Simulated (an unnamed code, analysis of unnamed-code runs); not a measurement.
# BaZrO3 (I4/mcm), nudged elastic band: H transfer from O to O (q = +1)

How high is the barrier when H changes place in BaZrO3 (I4/mcm)? The case: H transfer from O to O, charge +1, in a cell of 80 host atoms with 1 H put in.

Main program and level: unnamed code; plane-wave PAW DFT, PBEsol; nudged elastic band between two relaxed defect structures at fixed charge in a uniform background.

This is a report of a sequence of runs, with most program output left out.

### Step 1. Set-up

The cell holds 81 atoms: 16 Ba, 16 Zr, 48 O and 1 H. Cell: a = 11.823 Å, b = 11.823 Å, c = 11.823 Å, α = 120.2°, β = 120.2°, γ = 89.7°. It derives from BaZrO3 (space group I4/mcm). Nearest the centre at fractional (0.495, 0.375, 0.370): H81 at 0.49 Å, O47 at 1.40 Å, Zr73 at 1.48 Å, O9 at 1.56 Å, O15 at 2.56 Å, O76 at 2.56 Å, Ba1 at 2.56 Å, Ba42 at 2.56 Å. The cell carries charge +1.

The cell's shortest repeat is 11.8 Å.

### Step 2. Relaxation of the start point, charge +1

The ends come first: from an unrelaxed start the top is counted from too high an energy, and the barrier comes out too low. Small random displacements break the symmetry of the ideal sites, so that the defect can distort if it gains by it. The charge of +1 is set by the electron count, and a uniform background keeps the cell neutral.

qp1_c80k1s.start/input.yaml reads:

```yaml
crystal:
  lattice:
    - [-5.89717351, 5.89717351, 8.38025348]
    - [5.89717351, -5.89717351, 8.38025348]
    - [5.89717351, 5.89717351, -8.38025348]
  atoms:
    - { symbol: Ba, position: [0.375, 0.125, 0.25] }
    - { symbol: Ba, position: [0.125, 0.375, 0.25] }
    - { symbol: Zr, position: [0.0, 0.0, 0.0] }
    - { symbol: Zr, position: [0.25, 0.25, 0.0] }
    - { symbol: O, position: [0.375, 0.375, 0.0] }
    - { symbol: O, position: [0.125, 0.125, 0.0] }
    - { symbol: O, position: [0.11302673, 0.36302673, 0.47605345] }
    - { symbol: O, position: [0.38697327, 0.13697327, 0.02394655] }
[... 69 atom lines left out ...]
    - { symbol: O, position: [0.88697327, 0.63697327, 0.52394655] }
    - { symbol: O, position: [0.86302673, 0.88697327, 0.75] }
    - { symbol: O, position: [0.63697327, 0.61302673, 0.75] }
    - { symbol: H, position: [0.535781, 0.373252, 0.409033] }
total_charge: 1
basis:
  ecutwfc: 420
  xc_grid: 2
hamiltonian:
  xc: pbesol
kpoints:
  mp_grid: { grid: [1, 1, 1], shift: [0.25, 0.25, 0.25] }
scf:
  occupations: { method: fixed }
  max_iter: 150
output:
  forces: true
relax:
  f_tol: 0.02
  max_steps: 70
  random_displacement: { amplitude: 0.03, seed: 5720 }
```

Started as:

```bash
> dft run input.yaml --threads 32 --pin off --max-ram 84787MiB --backend cuda --events-out ev --progress --plain --runs-dir out --max-vram 78GiB
```

Wall time 8.4 s (1 × NVIDIA GB200 with 32 threads of Arm Neoverse V2, shared host); peak memory 1.5 GiB; 33 s of CPU time.

Relaxation path:

```
step  energy less that of the first step (eV)  largest force component (eV/Å)
   1                                   0.0000                         11.3808
   2                                  -2.6365                          3.3379
   3                                  -3.3511                          1.1383
   4                                  -3.5525                          0.2837
   5                                  -3.5756                          0.2418
   6                                  -3.5879                          0.0965
   7                                  -3.5919                          0.1183
   8                                  -3.5923                          0.1133
   9                                  -3.5944                          0.0470
  10                                  -3.5949                          0.0087
```

The atoms that moved most (Å, from the sites as typed, ahead of the random displacement, the mean shift of all atoms taken out):

```
atom      dx      dy      dz  length
 H81  -0.607  -0.105   0.000   0.616
Ba42  -0.060  -0.034   0.175   0.189
 Ba1  -0.059  -0.034  -0.176   0.189
Zr73   0.159  -0.053   0.000   0.167
 O47  -0.083  -0.113   0.000   0.140
  O9  -0.035   0.116   0.000   0.121
Zr54  -0.069   0.069   0.000   0.097
 O59   0.034  -0.070   0.000   0.078
```

Neighbours of H81 at the end:

| atom | distance (Å) |
| --- | --- |
| O47 | 0.989 |
| O9 | 1.960 |
| Zr73 | 2.290 |
| Ba42 | 2.470 |
| Ba1 | 2.470 |
| O8 | 2.686 |
| O50 | 2.815 |
| Zr54 | 2.851 |

Numbers from this step:

* free energy: -186955.3807 eV
* r.m.s. move of the farther half of the atoms: 0.02866 Å
* largest move from the ideal geometry of this structure, a common shift of the far atoms taken out: 0.6244 Å

The relaxation gained 3.595 eV and ended with a largest force component of 0.0087 eV/Å.

### Step 3. Relaxation of the end point, charge +1

The end point is relaxed in the same cell and settings, so that the two energies compare. Atoms more than 3.2 Å from the middle of the hop start where the first relaxation left them, the nearer ones on or close to their ideal places, with small random displacements.

qp1_c80k1s.end/input.yaml reads:

```yaml
crystal:
  lattice:
    - [-5.89717351, 5.89717351, 8.38025348]
    - [5.89717351, -5.89717351, 8.38025348]
    - [5.89717351, 5.89717351, -8.38025348]
  atoms:
    - { symbol: Ba, position: [0.375, 0.125, 0.25] }
    - { symbol: Ba, position: [0.12286582, 0.37418887, 0.24862329] }
[... 1 atom line left out ...]
    - { symbol: Zr, position: [0.25282077, 0.2500535, 0.00287202] }
[... 3 atom lines left out ...]
    - { symbol: O, position: [0.38697327, 0.13697327, 0.02394655] }
    - { symbol: O, position: [0.36302673, 0.38697327, 0.25] }
[... 5 atom lines left out ...]
    - { symbol: O, position: [0.375, 0.375, 0.5] }
[... 22 atom lines left out ...]
    - { symbol: O, position: [0.38632818, 0.64109791, 0.52741927] }
[... 3 atom lines left out ...]
    - { symbol: Ba, position: [0.625, 0.375, 0.25] }
[... 4 atom lines left out ...]
    - { symbol: O, position: [0.61302673, 0.36302673, 0.47605345] }
[... 25 atom lines left out ...]
    - { symbol: Zr, position: [0.5, 0.5, 0.5] }
[... 2 atom lines left out ...]
    - { symbol: O, position: [0.625, 0.625, 0.5] }
[... 3 atom lines left out ...]
    - { symbol: O, position: [0.64119111, 0.60756093, 0.74878033] }
    - { symbol: H, position: [0.453586, 0.376748, 0.330334] }
total_charge: 1
basis:
  ecutwfc: 420
  xc_grid: 2
hamiltonian:
  xc: pbesol
kpoints:
  mp_grid: { grid: [1, 1, 1], shift: [0.25, 0.25, 0.25] }
scf:
  occupations: { method: fixed }
  max_iter: 150
output:
  forces: true
relax:
  f_tol: 0.02
  max_steps: 70
  random_displacement: { amplitude: 0.01, seed: 5720 }
```

It took 6.5 s on 1 × NVIDIA GB200 with 32 threads; peak memory 1.4 GiB.

Step by step:

| step | energy less that of the first step (eV) | largest force component (eV/Å) |
| --- | --- | --- |
| 1 | 0.0000 | 10.2021 |
| 2 | -2.2941 | 2.2237 |
| 3 | -2.8053 | 1.0465 |
| 4 | -2.9339 | 0.6012 |
| 5 | -2.9684 | 0.1660 |
| 6 | -2.9732 | 0.1624 |
| 7 | -2.9779 | 0.0752 |
| 8 | -2.9788 | 0.0087 |
| 9 | -2.9788 | 0.0087 |

The atoms that moved most (Å, from the sites as typed, ahead of the random displacement):

```csv
atom,dx,dy,dz,length
H81,-0.593,-0.337,0.000,0.682
Zr4,-0.093,-0.134,0.000,0.163
O8,0.135,0.080,0.000,0.157
Zr73,0.115,0.106,0.000,0.156
O47,-0.069,-0.124,0.000,0.142
Ba42,-0.032,0.044,0.122,0.134
Ba1,-0.032,0.044,-0.122,0.134
Zr54,0.085,-0.091,0.000,0.125
```

Neighbours of H81 at the end:

```
atom  distance (Å)
  O9         0.989
 O47         2.124
  O8         2.132
Zr73         2.377
 Zr4         2.383
Ba42         2.579
 Ba1         2.579
 O15         3.070
 O76         3.071
  O6         3.075
  O5         3.075
```

Numbers from this step:

```
free energy                                                                                       : -186955.4798 eV
r.m.s. move of the farther half of the atoms                                                      : 0.02767 Å
largest move from the ideal geometry of this structure, a common shift of the far atoms taken out : 0.6892 Å
```

The relaxation gained 2.979 eV and ended with a largest force component of 0.0087 eV/Å. The end lies 0.099 eV below the start.

### Step 4. Nudged elastic band, charge +1

3 movable images are laid between the ends on a pair-potential path, which keeps atoms from colliding in the first guess. Each image feels the true force across the path and a spring force along it. The highest image is set to climb to the top of the path.

This step: plane-wave PAW DFT, PBEsol; nudged elastic band between two relaxed defect structures at fixed charge in a uniform background.

qp1_c80k1s.neb/input.yaml reads:

```yaml
crystal:
  lattice:
    - [-5.89717351, 5.89717351, 8.38025348]
    - [5.89717351, -5.89717351, 8.38025348]
    - [5.89717351, 5.89717351, -8.38025348]
  atoms:
    - { symbol: Ba, position: [0.36106332, 0.10957254, 0.24176725] }
    - { symbol: Ba, position: [0.12247426, 0.37487375, 0.24909587] }
    - { symbol: Zr, position: [-0.00176442, 1.276e-05, -0.00051496] }
    - { symbol: Zr, position: [0.25242921, 0.25073838, 0.0033446] }
    - { symbol: O, position: [0.37613846, 0.3764031, 0.00238645] }
    - { symbol: O, position: [0.1258229, 0.12607195, 0.00241808] }
    - { symbol: O, position: [0.11414363, 0.36574399, 0.48072161] }
    - { symbol: O, position: [0.39003279, 0.13952397, 0.02974407] }
    - { symbol: O, position: [0.37230413, 0.38410674, 0.25657017] }
    - { symbol: O, position: [0.13281405, 0.11587613, 0.25023091] }
    - { symbol: Ba, position: [0.37514312, 0.12664994, 0.75068937] }
    - { symbol: Ba, position: [0.12801647, 0.37592434, 0.75276391] }
    - { symbol: Zr, position: [0.00104512, 0.00027849, 0.50150233] }
    - { symbol: Zr, position: [0.24947582, 0.2513907, 0.50067288] }
    - { symbol: O, position: [0.37532993, 0.37932028, 0.5039441] }
    - { symbol: O, position: [0.12466157, 0.12634961, 0.50157729] }
    - { symbol: O, position: [0.11552471, 0.36560434, 0.98133375] }
    - { symbol: O, position: [0.38345108, 0.13496922, 0.51713671] }
    - { symbol: O, position: [0.36433568, 0.38441071, 0.75064198] }
    - { symbol: O, position: [0.13822115, 0.1143161, 0.75273693] }
    - { symbol: Ba, position: [0.37406106, 0.62643232, 0.24909114] }
    - { symbol: Ba, position: [0.12366533, 0.87513536, 0.24998393] }
    - { symbol: Zr, position: [-0.00125123, 0.50062161, -0.0004565] }
    - { symbol: Zr, position: [0.24838286, 0.748483, -0.00094318] }
    - { symbol: O, position: [0.37468985, 0.8755474, 0.00145965] }
    - { symbol: O, position: [0.12330912, 0.62354968, -0.00217586] }
    - { symbol: O, position: [0.11190254, 0.86444882, 0.47653462] }
    - { symbol: O, position: [0.3833845, 0.63437919, 0.01855227] }
    - { symbol: O, position: [0.36338652, 0.88241987, 0.24956389] }
    - { symbol: O, position: [0.13564892, 0.61475791, 0.25058793] }
    - { symbol: Ba, position: [0.37210349, 0.62778858, 0.75378675] }
    - { symbol: Ba, position: [0.12386901, 0.87536447, 0.75069271] }
    - { symbol: Zr, position: [-0.00037729, 0.50040904, 0.50026203] }
    - { symbol: Zr, position: [0.24716648, 0.75360815, 0.50094995] }
    - { symbol: O, position: [0.37456084, 0.87652931, 0.50152279] }
    - { symbol: O, position: [0.12482963, 0.62676679, 0.50152739] }
    - { symbol: O, position: [0.11650394, 0.86740282, 0.98360515] }
    - { symbol: O, position: [0.38593662, 0.64178278, 0.52789185] }
    - { symbol: O, position: [0.36180562, 0.88940431, 0.7513943] }
    - { symbol: O, position: [0.13366288, 0.61596924, 0.74997516] }
    - { symbol: Ba, position: [0.87596002, 0.12532294, 0.24912954] }
    - { symbol: Ba, position: [0.63201106, 0.38049015, 0.24174309] }
    - { symbol: Zr, position: [0.50026799, 0.00156144, 0.00200539] }
    - { symbol: Zr, position: [0.75039665, 0.25049414, -0.00094541] }
    - { symbol: O, position: [0.87408712, 0.37435408, -0.00216124] }
    - { symbol: O, position: [0.62573166, 0.12657735, 0.00145021] }
    - { symbol: O, position: [0.60290445, 0.35610224, 0.45917226] }
    - { symbol: O, position: [0.88400744, 0.13500303, 0.0185567] }
    - { symbol: O, position: [0.86694803, 0.38598716, 0.24956527] }
    - { symbol: O, position: [0.63954719, 0.11175796, 0.25145406] }
    - { symbol: Ba, position: [0.87666454, 0.12458039, 0.75275508] }
    - { symbol: Ba, position: [0.62305758, 0.37419351, 0.75029994] }
    - { symbol: Zr, position: [0.49967327, 0.00045959, 0.50025726] }
    - { symbol: Zr, position: [0.75527385, 0.24425468, 0.49970287] }
    - { symbol: O, position: [0.87256297, 0.3753331, 0.49897986] }
    - { symbol: O, position: [0.62345808, 0.12623273, 0.4989619] }
    - { symbol: O, position: [0.61601314, 0.36690909, 0.9836163] }
    - { symbol: O, position: [0.88935982, 0.13913978, 0.52867277] }
    - { symbol: O, position: [0.85653187, 0.38991751, 0.74664856] }
    - { symbol: O, position: [0.63381513, 0.11612553, 0.7499719] }
    - { symbol: Ba, position: [0.87466219, 0.62612584, 0.24995958] }
    - { symbol: Ba, position: [0.62362922, 0.8730152, 0.24913603] }
    - { symbol: Zr, position: [0.49929502, 0.50107389, -0.00050906] }
    - { symbol: Zr, position: [0.74994234, 0.75094742, 0.00106481] }
    - { symbol: O, position: [0.87347142, 0.87516194, -0.00088938] }
    - { symbol: O, position: [0.62379952, 0.62544656, -0.0008659] }
    - { symbol: O, position: [0.61477122, 0.8663761, 0.48072583] }
    - { symbol: O, position: [0.88783114, 0.63889003, 0.02689582] }
    - { symbol: O, position: [0.86259685, 0.88812361, 0.25090026] }
    - { symbol: O, position: [0.63415034, 0.61721936, 0.25022925] }
    - { symbol: Ba, position: [0.87590542, 0.62705787, 0.750291] }
    - { symbol: Ba, position: [0.62582302, 0.88150816, 0.75378056] }
    - { symbol: Zr, position: [0.49498613, 0.51353708, 0.50869527] }
    - { symbol: Zr, position: [0.74910396, 0.75101967, 0.50066818] }
    - { symbol: O, position: [0.87501685, 0.87672567, 0.5015472] }
    - { symbol: O, position: [0.62445694, 0.62845584, 0.50398196] }
    - { symbol: O, position: [0.6112575, 0.86160995, 0.97308147] }
    - { symbol: O, position: [0.88198235, 0.63349667, 0.51714343] }
    - { symbol: O, position: [0.86606004, 0.88613526, 0.75064482] }
    - { symbol: O, position: [0.64079955, 0.6082458, 0.74925291] }
    - { symbol: H, position: [0.52636566, 0.32191156, 0.3484422] }
total_charge: 1
basis:
  ecutwfc: 420
  xc_grid: 2
hamiltonian:
  xc: pbesol
kpoints:
  mp_grid: { grid: [1, 1, 1], shift: [0.25, 0.25, 0.25] }
scf:
  occupations: { method: fixed }
  max_iter: 150
output:
  forces: true
neb:
  images: 3
  f_tol: 0.04
  climbing: true
  initial_path: idpp
  max_iterations: 45
  order_check: false
  final_atoms:
    - { symbol: Ba, position: [0.37095169, 0.11493709, 0.2506567] }
    - { symbol: Ba, position: [0.12334556, 0.37495625, 0.25074497] }
[... 1 atom line left out ...]
    - { symbol: Zr, position: [0.24097259, 0.24208706, -0.01675684] }
[... 3 atom lines left out ...]
    - { symbol: O, position: [0.39328046, 0.14839057, 0.04186475] }
    - { symbol: O, position: [0.36507264, 0.38557064, 0.25076941] }
[... 5 atom lines left out ...]
    - { symbol: O, position: [0.37617162, 0.37737648, 0.50249319] }
[... 22 atom lines left out ...]
    - { symbol: O, position: [0.38636513, 0.63522818, 0.52181459] }
[... 3 atom lines left out ...]
    - { symbol: Ba, position: [0.63556195, 0.37951687, 0.25066094] }
[... 4 atom lines left out ...]
    - { symbol: O, position: [0.60197414, 0.3571796, 0.45932211] }
[... 25 atom lines left out ...]
    - { symbol: Zr, position: [0.50848421, 0.50967269, 0.51833408] }
[... 2 atom lines left out ...]
    - { symbol: O, position: [0.62497695, 0.62622971, 0.50263993] }
[... 3 atom lines left out ...]
    - { symbol: O, position: [0.64221103, 0.61219057, 0.75465481] }
    - { symbol: H, position: [0.42455612, 0.3264429, 0.25115085] }
```

Run time: 15 s. Hardware: 1 × NVIDIA GB200 with 32 threads; peak memory 2.4 GiB; 66 s of CPU time.

Images along the path:

```csv
image,path (Å),energy (eV),"H81: x, y, z (Å)"
0,0.000,0.0000,"0.849, 3.261, 4.189"
1,0.343,0.0344,"0.967, 3.049, 4.190"
2,0.685,0.1642,"1.058, 2.783, 4.189"
3,1.155,-0.0465,"1.028, 2.381, 4.192"
4,1.624,-0.0991,"0.902, 2.060, 4.189"
```

Numbers from this step:

```yaml
free_energy: -186955.2165 eV
barrier_forward: 0.1642 eV
barrier_backward: 0.2633 eV
end_less_start: -0.09909 eV
hop_length: 1.202 Å
```

Track of the atom that was set to move:

```
image  x (Å)  y (Å)  z (Å)  nearest neighbour  distance (Å)
    0  0.849  3.261  4.189                  O         0.989
    1  0.967  3.049   4.19                  O         1.023
    2  1.058  2.783  4.189                  O         1.231
    3  1.028  2.381  4.192                  O          1.01
    4  0.902   2.06  4.189                  O         0.989
```

The band met its tolerance of 0.04 eV/Å after 11 iterations, with image 2 on top (the start counts as 0). H81, which moves farthest between the ends, has 1 O at 0.99 Å nearest at the start and 2 O at 1.23 Å at the top.

### Step 5. What came out

| Item | Value |
| --- | --- |
| barrier forward | 0.16 eV |
| barrier backward | 0.26 eV |
| end less start | -0.10 eV |
| hop length | 1.20 Å |
| band iterations, as the log counts them | 11 |

In words: The top of the band lies 0.16 eV above the start and 0.26 eV above the end. For hydrogen, zero-point energy and tunnelling change the rate much, so no rate follows from this barrier alone. The order of the top as a saddle was not checked for all atoms, so a bent path could be lower. No image-charge correction is applied; it largely cancels along a path if the charge stays localised alike. What this leaves open: one k-point off the zone centre stands for the whole zone; spin–orbit coupling, which can matter with heavy atoms, is left out.

[Logs are printed without paths, hosts, clocks, repeated set-up lines and the standing remarks that a program may print on its own settings, such as how far it seeks lower states.]

[Hosts, paths, dates, database ids (printed as entryN), source tags and the programs' standing remarks are cut or masked in the printed files.]
